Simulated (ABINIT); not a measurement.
Planning a run of ABINIT 10.8.3 on In2S3 (R-3c). The input:

```
acell 3*1.0 Angstrom
rprim 
  3.280500000020 1.893997558088 5.856666666700
  -3.280500000020 1.893997558088 5.856666666700
  0.000000000000 -3.787995116177 5.856666666700
ntypat 2
znucl 49 16
natom 10
typat 1 1 1 1 2 2 2 2 2 2
xred 
  0.355000000000 0.355000000000 0.355000000000
  0.145000000000 0.145000000000 0.145000000000
  0.645000000000 0.645000000000 0.645000000000
  0.855000000000 0.855000000000 0.855000000000
  0.560000000000 0.940000000000 0.250000000000
  0.250000000000 0.560000000000 0.940000000000
  0.940000000000 0.250000000000 0.560000000000
  0.440000000000 0.060000000000 0.750000000000
  0.750000000000 0.440000000000 0.060000000000
  0.060000000000 0.750000000000 0.440000000000
pp_dirpath "pseudos"
pseudos "In.upf, S.upf"
ecut 33
ngkpt 4 4 4
nshiftk 1
shiftk 0.11 0.21 0.31
kptopt 3
chksymbreak 0
iscf -2
irdden 1
istwfk *1
nband 84
nbdbuf 6
tolwfr 1e-09
nstep 60
prtvol 0
indata_prefix "in"
outdata_prefix "out"
tmpdata_prefix "tmp"
```

```sh
OMP_NUM_THREADS=1 mpirun -n 8 abinit run.abi > log
```

Estimate wall time and host memory on 8 MPI ranks of Intel Xeon at 2.60GHz (Ice Lake), shared host.

It took 6.3 min; on shared hardware allow 3.2 min to 13 min. Peak host memory was 2.0 GiB.

[Paths, hosts, dates, memory and timing lines, banners, echoed tables and standing remarks are left out of the program output.]

[Logs are printed without paths, hosts, clocks, repeated set-up lines and the standing remarks that a program may print on its own settings, such as how far it seeks lower states.]

[Runs of the session that timed out or met a known fault of the program may be left out.]

[Hosts, paths, dates, database ids (printed as entryN), source tags and the programs' standing remarks are cut or masked in the printed files.]

[G0W0 gaps are taken among the corrected bands and points alone; a level outside them can change the order at an edge.]

[Where the unnamed code stands beside ABINIT at settings called matched, ABINIT's density can come from a denser mesh and the files from another edition; pairs whose starting gaps differed by over 0.03 eV were left out, so agreement reads better than it is.]
